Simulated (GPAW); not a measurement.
# Optical response of MgTe

Aim: the dielectric function of MgTe, and the optical constants that follow from it.

Main program and level: GPAW 26.7.0; DFT, PBE, plane-wave PAW (GPAW data sets), scalar-relativistic, RPA, optical limit.

## Step 1: Set-up

Symmetry: F-43m, No. 216, cubic system. The conventional cell has a = 6.464 Å, b = 6.464 Å, c = 6.464 Å, α = 90.00°, β = 90.00°, γ = 90.00°. Nearest to Te lie 4 Mg at 2.80 Å. Nearest to Mg lie 4 Te at 2.80 Å. Farther neighbours and most contacts between anions are not listed.

Coordinates:

```cif
data_structure
_symmetry_space_group_name_H-M 'P 1'
_symmetry_Int_Tables_number 1
_cell_length_a 4.5707
_cell_length_b 4.5707
_cell_length_c 4.5707
_cell_angle_alpha 60.000
_cell_angle_beta 60.000
_cell_angle_gamma 60.000
_cell_volume 67.52
loop_
_atom_site_label
_atom_site_type_symbol
_atom_site_fract_x
_atom_site_fract_y
_atom_site_fract_z
_atom_site_occupancy
Te1 Te 0.25000 0.25000 0.25000 1
Mg2 Mg 0.00000 0.00000 0.00000 1
```

## Step 2: Ground state

First the ground state: is it a metal or has it a gap?

This step: DFT, PBE, plane-wave PAW (GPAW data sets), scalar-relativistic, ground state (GPAW 26.7.0).

File gs.py:

```python
from ase import Atoms
from ase.dft.bandgap import bandgap
from gpaw import GPAW, PW, FermiDirac

atoms = Atoms(['Te', 'Mg'],
              cell=[[0.000000000000, 3.231998823900, 3.231998823900],
                    [3.231998823900, 0.000000000000, 3.231998823900],
                    [3.231998823900, 3.231998823900, 0.000000000000]],
              scaled_positions=[[0.250000000000, 0.250000000000, 0.250000000000],
                                [0.000000000000, 0.000000000000, 0.000000000000]],
              pbc=[True, True, True])
atoms.calc = GPAW(mode=PW(500), xc='PBE', kpts={'size': (6, 6, 6), 'gamma': True},
                  occupations=FermiDirac(0.05), maxiter=150, txt='gs.txt')
print('energy (eV)', atoms.get_potential_energy())
print('Fermi level (eV)', atoms.calc.get_fermi_level())
print('valence electrons', atoms.calc.get_number_of_electrons())
print('gap (eV)', bandgap(atoms.calc, output=None)[0])
print('direct gap (eV)', bandgap(atoms.calc, direct=True, output=None)[0])
atoms.calc.write('gs.gpw')
```

Started as:

```bash
> OMP_NUM_THREADS=1 python gs.py
```

Numbers of over 12 decimals in the logs are rounded to 6 here.

Log:

```text
__  _  _
 | _ |_)|_||  |
 |__||  | ||/\| - 26.7.0

Versions:
  Python: 3.12.14
  ASE:    3.29.0
  Numpy:  2.5.5
  Scipy:  1.18.1
  Libxc:  7.0.0

Input parameters:
  mode=PW(ecut=500.0),
  kpts=MonkhorstPack(size=(6, 6, 6), gamma=True),
  maxiter=150,
  occupations=Occupations(name='fermi-dirac', width=0.05, fixmagmom=False),
  xc=XC(name='PBE')

Diagonalizing LCAO Hamiltonian
Converting LCAO to pw mode

            Te

       Mg

Atoms  # Å, Bohr magnetons
|   | symbol |        x |        y |        z |    initial magnetic moments |
| 0 |     Te | 1.615999 | 1.615999 | 1.615999 | ( 0.0000,  0.0000,  0.0000) |
| 1 |     Mg | 0.000000 | 0.000000 | 0.000000 | ( 0.0000,  0.0000,  0.0000) |

Unit cell  # Å
| periodic |        x |        y |        z |  lengths |    angles |
|      yes | 0.000000 | 3.231999 | 3.231999 | 4.570737 | 60.000000 |
|      yes | 3.231999 | 0.000000 | 3.231999 | 4.570737 | 60.000000 |
|      yes | 3.231999 | 3.231999 | 0.000000 | 4.570737 | 60.000000 |

Number of symmetries: 24
Symmetry operations  # r_c * U_cc + t_c -> r_c
|    | kind |            matrix            |
|  0 |  E   |  1, 0, 0,  0, 1, 0,  0, 0, 1 |
|  1 |  σ   |  1, 0, 0,  0, 0, 1,  0, 1, 0 |
|  2 |  σ   |  1, 0,-1,  0, 1,-1,  0, 0,-1 |
|  3 |  C3  |  1, 0,-1,  0, 0,-1,  0, 1,-1 |
|  4 |  C3  |  1,-1, 0,  0,-1, 1,  0,-1, 0 |
|  5 |  σ   |  1,-1, 0,  0,-1, 0,  0,-1, 1 |
|  6 |  σ   |  0, 1, 0,  1, 0, 0,  0, 0, 1 |
|  7 |  C3  |  0, 1, 0,  0, 0, 1,  1, 0, 0 |
|  8 |  C2  |  0, 1,-1,  1, 0,-1,  0, 0,-1 |
|  9 |  S4  |  0, 1,-1,  0, 0,-1,  1, 0,-1 |
| 10 |  C3  |  0, 0, 1,  1, 0, 0,  0, 1, 0 |
| 11 |  σ   |  0, 0, 1,  0, 1, 0,  1, 0, 0 |
| 12 |  S4  |  0, 0,-1,  1, 0,-1,  0, 1,-1 |
| 13 |  C3  |  0, 0,-1,  0, 1,-1,  1, 0,-1 |
| 14 |  S4  |  0,-1, 1,  1,-1, 0,  0,-1, 0 |
| 15 |  C2  |  0,-1, 1,  0,-1, 0,  1,-1, 0 |
| 16 |  C3  |  0,-1, 0,  1,-1, 0,  0,-1, 1 |
| 17 |  S4  |  0,-1, 0,  0,-1, 1,  1,-1, 0 |
| 18 |  S4  | -1, 1, 0, -1, 0, 1, -1, 0, 0 |
| 19 |  C3  | -1, 1, 0, -1, 0, 0, -1, 0, 1 |
| 20 |  C3  | -1, 0, 1, -1, 1, 0, -1, 0, 0 |
| 21 |  S4  | -1, 0, 1, -1, 0, 0, -1, 1, 0 |
| 22 |  σ   | -1, 0, 0, -1, 1, 0, -1, 0, 1 |
| 23 |  C2  | -1, 0, 0, -1, 0, 1, -1, 1, 0 |

BZ-sampling:
  Number of BZ points: 216
  Number of IBZ points: 16

  Monkhorst-Pack size: [6, 6, 6]
  Monkhorst-Pack shift: [0.083333, 0.083333, 0.083333]

K-points  # in reciprocal-cell coordinates
|     |                                coordinates |     weight |
|   0 | (  0.00000000,   0.00000000,   0.00000000) | 0.00462963 |
|   1 | (  0.16666667,   0.16666667,   0.00000000) | 0.02777778 |
|   2 | (  0.16666667,   0.16666667,   0.16666667) | 0.03703704 |
|   3 | (  0.33333333,   0.16666667,   0.16666667) | 0.05555556 |
|   4 | (  0.33333333,   0.33333333,  -0.33333333) | 0.05555556 |
|   5 | (  0.33333333,   0.33333333,   0.00000000) | 0.02777778 |
|   6 | (  0.33333333,   0.33333333,   0.16666667) | 0.11111111 |
|   7 | (  0.33333333,   0.33333333,   0.33333333) | 0.03703704 |
|   8 | (  0.50000000,   0.33333333,  -0.33333333) | 0.11111111 |
|   9 | (  0.50000000,   0.33333333,  -0.16666667) | 0.05555556 |
| ... |                                            |            |
|  15 | (  0.50000000,   0.50000000,   0.50000000) | 0.01851852 |

Plane wave coefficients: 1736
Cutoff: 500.0 eV

Spin-components: 1 (collinear spins)
Bands:           12
Projectors:      10
Spin-degeneracy: 2
Datatype:        complex128

Parallelization:
  kpt:    1
  domain: 1
  band:   1

Density:
  Valence electrons: 16.0
  Components: 1
  Grid points: [24 24 24]
  Charge: 0.0  # |e|

Potential:
  Grid points: [24 24 24]

species:
  Te:
    name:    Tellurium
    id:
    Z:       52.0
    valence: 6
    core:    46
    charge:  0.0  # [|e|]
    compensation charges:
      type: gauss
      rc: 0.36  # [Å]
      lmax: 2
    cutoffs:
      filter: 2.09  # [Å]
      core: 3.17  # [Å]
    projectors
    | kind |    occ | energy [eV] | rcut [Å] |
    |   5s |  2.000 |     -15.089 |    1.180 |
    |   5p |  4.000 |      -5.955 |    1.196 |
    |    s |        |      12.123 |    1.180 |
    |    p |        |      21.256 |    1.196 |
    |    d |        |       0.000 |    1.238 |

    Using partial waves for Te as LCAO basis

  Mg:
    name:    Magnesium
    id:
    Z:       12.0
    valence: 10
    core:    2
    charge:  0.0  # [|e|]
    compensation charges:
      type: gauss
      rc: 0.33  # [Å]
      lmax: 2
    cutoffs:
      filter: 1.86  # [Å]
      core: 0.54  # [Å]
    projectors
    | kind |    occ | energy [eV] | rcut [Å] |
    |   2s |  2.000 |     -79.840 |    1.090 |
    |   3s |  2.000 |      -4.705 |    1.090 |
    |   2p |  6.000 |     -46.613 |    1.085 |
    |   3p |  0.000 |      -1.330 |    1.085 |
    |    d |        |       0.000 |    1.037 |

    Using partial waves for Mg as LCAO basis

Reference energy: -190240.328323  # eV

eigensolver:
  PPCG
  Converge bands: occupied
  niter=2

density mixing:
  MSR1-Mixer
  Pratt-step length: 0.05
  Maximum mixing coefficient: 0.75
  Old densities: 10
  SVD Regularization: 0.005
  Good broyden scale: 1.0
  Trust region scale: 1.0
  Backstep threshold: 4.0
  History deletion threshold: 6.0
  Fourier metric: weight=20.0, sigma=0.015

occupation numbers:
  Fermi-Dirac:
    width: 0.0500  # eV

poisson solver:
  ecut: 4000.0  # eV

xc functional:
  name: PBE with 2 nearest neighbor stencil

convergence criteria:
- Maximum [total energy] change in last 3 cyles: 0.0005 eV / valence electron
- Maximum integral of absolute [dens]ity change: 0.0001 electrons / valence electron
- Maximum integral of absolute [eigenst]ate change: 4e-08 eV^2 / valence electron
maximum number of iterations: 150

SCF iterations
|iter     |      energy | eigst |  dens |
|iter:   1||   -6.698229 | +0.15 |       |
|iter:   2||   -6.673338 | -1.85 | -1.18 |
|iter:   3||   -6.566120 | -1.50 | -1.21 |
|iter:   4||   -6.572362 | -2.88 | -1.78 |
|iter:   5||   -6.573501c| -3.42 | -2.27 |
|iter:   6||   -6.573530c| -4.83 | -3.18 |
|iter:   7||   -6.573533c| -5.64 | -3.71 |
|iter:   8||   -6.573533c| -6.66 | -4.69c|
|iter:   9||   -6.573533c| -7.58c| -5.03c|

Converged in 9 steps
SCF loop duration: 4.450 s (0.494 s/step)
Energy contributions relative to reference atoms: (reference = -190240.328323)

Energy contributions:
  Kinetic:          10.771210
  Coulomb:         -10.029159
  Zero:              0.180667
  External:          0.000000
  Xc:               -7.496252
  Entropy:          -0.000000
  Spinorbit:         0.000000
  ----------------------------
  Free energy:      -6.573533
  Extrapolated:     -6.573533

dipole moment: (-13.662846, -13.662846, -13.662846)  # |e|*Ang

Fermi level: 3.045
Eigenvalues  # (at kpt = [0.000, 0.000, 0.000])
| band index |      eig [eV] | occ [0-2] |
|          0 |       -73.129 |     2.000 |
|          1 |       -39.906 |     2.000 |
|          2 |       -39.906 |     2.000 |
|          3 |       -39.906 |     2.000 |
|          4 |        -8.088 |     2.000 |
|          5 |         2.066 |     2.000 |
|          6 |         2.066 |     2.000 |
|          7 |         2.066 |     2.000 |
|          8 |         4.498 |     0.000 |
|          9 |         7.540 |     0.000 |
|         10 |         7.540 |     0.000 |
|         11 |         7.540 |     0.000 |

Gap: 2.432 eV
Transition (v -> c):
  (s=0, k=0, n=7, [0.00, 0.00, 0.00]) -> (s=0, k=0, n=8, [0.00, 0.00, 0.00])
No difference between direct/indirect transitions

--- standard output ---
energy (eV) -6.573533
Fermi level (eV) 3.045034
valence electrons 16.0
gap (eV) 2.431784
direct gap (eV) 2.431784
```

Wall time 5.6 s (1 thread of Arm Neoverse V2, shared host); peak memory 0.14 GiB.

Numbers from this step:

```
energy                 : -6.574 eV
Fermi energy           : 3.045 eV
gap on the k-mesh      : 2.432 eV
direct gap on the mesh : 2.432 eV
electrons              : 16
```

There is a gap, 2.43 eV on this mesh (points off the mesh can give less), so no carriers' term is needed.

## Step 3: Bands for the response

The response needs many more empty bands than the density does.

This step: DFT, PBE, plane-wave PAW (GPAW data sets), scalar-relativistic, bands at fixed density (GPAW 26.7.0).

File nscf.py:

```python
from ase.dft.bandgap import bandgap
from gpaw import GPAW, FermiDirac

calc = GPAW('gs.gpw').fixed_density(kpts={'size': (9, 9, 9), 'gamma': True}, nbands=47, convergence={'bands': 41},
                                    occupations=FermiDirac(0.001), txt='nscf.txt')
print('gap (eV)', bandgap(calc, output=None)[0])
print('direct gap (eV)', bandgap(calc, direct=True, output=None)[0])
print('top band over the Fermi level (eV)', min(calc.get_eigenvalues(kpt=k)[40] for k in range(len(calc.get_ibz_k_points()))) - calc.get_fermi_level())
calc.write('full.gpw', mode='all')
```

Started as:

```bash
> OMP_NUM_THREADS=1 python nscf.py
```

Log:

```text
Diagonalizing LCAO Hamiltonian
Converting LCAO to pw mode
convergence criteria:
- Maximum integral of absolute [eigenst]ate change: 4e-08 eV^2 / valence electron
maximum number of iterations: 150

SCF iterations
|iter     |      energy | eigst |  dens |
|iter:   1||             | +3.80 |       |
|iter:   2||             | +2.49 |       |
|iter:   3||             | +1.64 |       |
|iter:   4||             | +0.79 |       |
|iter:   5||             | +0.04 |       |
|iter:   6||             | -0.76 |       |
|iter:   7||             | -1.59 |       |
|iter:   8||             | -2.44 |       |
|iter:   9||             | -3.30 |       |
|iter:  10||             | -4.11 |       |
|iter:  11||             | -4.88 |       |
|iter:  12||             | -5.53 |       |
|iter:  13||             | -6.17 |       |
|iter:  14||             | -6.67 |       |
|iter:  15||             | -7.18 |       |
|iter:  16||             | -7.64c|       |
SCF steps: 16
  __  _  _
 | _ |_)|_||  |
 |__||  | ||/\| - 26.7.0

Versions:
  Python: 3.12.14
  ASE:    3.29.0
  Numpy:  2.5.5
  Scipy:  1.18.1
  Libxc:  7.0.0

Input parameters:
  mode=PW(ecut=500.0),
  convergence={'bands': 41},
  gpts=array([24, 24, 24]),
  kpts=MonkhorstPack(size=(9, 9, 9), gamma=True),
  maxiter=150,
  nbands=47,
  occupations=Occupations(name='fermi-dirac', width=0.001, fixmagmom=False),
  parallel={},
  xc=XC(name='PBE')

--- standard output ---
gap (eV) 2.431784
direct gap (eV) 2.431784
top band over the Fermi level (eV) 29.291982
```

Wall time 60 s (1 thread); peak memory 0.2 GiB.

(Continued in part 2 of 2.)

[Machine, clock and banner lines and Python warnings are left out of the logs.]

[Logs are printed without paths, hosts, clocks, repeated set-up lines and the standing remarks that a program may print on its own settings, such as how far it seeks lower states.]

[Hosts, paths, dates, database ids (printed as entryN), source tags and the programs' standing remarks are cut or masked in the printed files.]
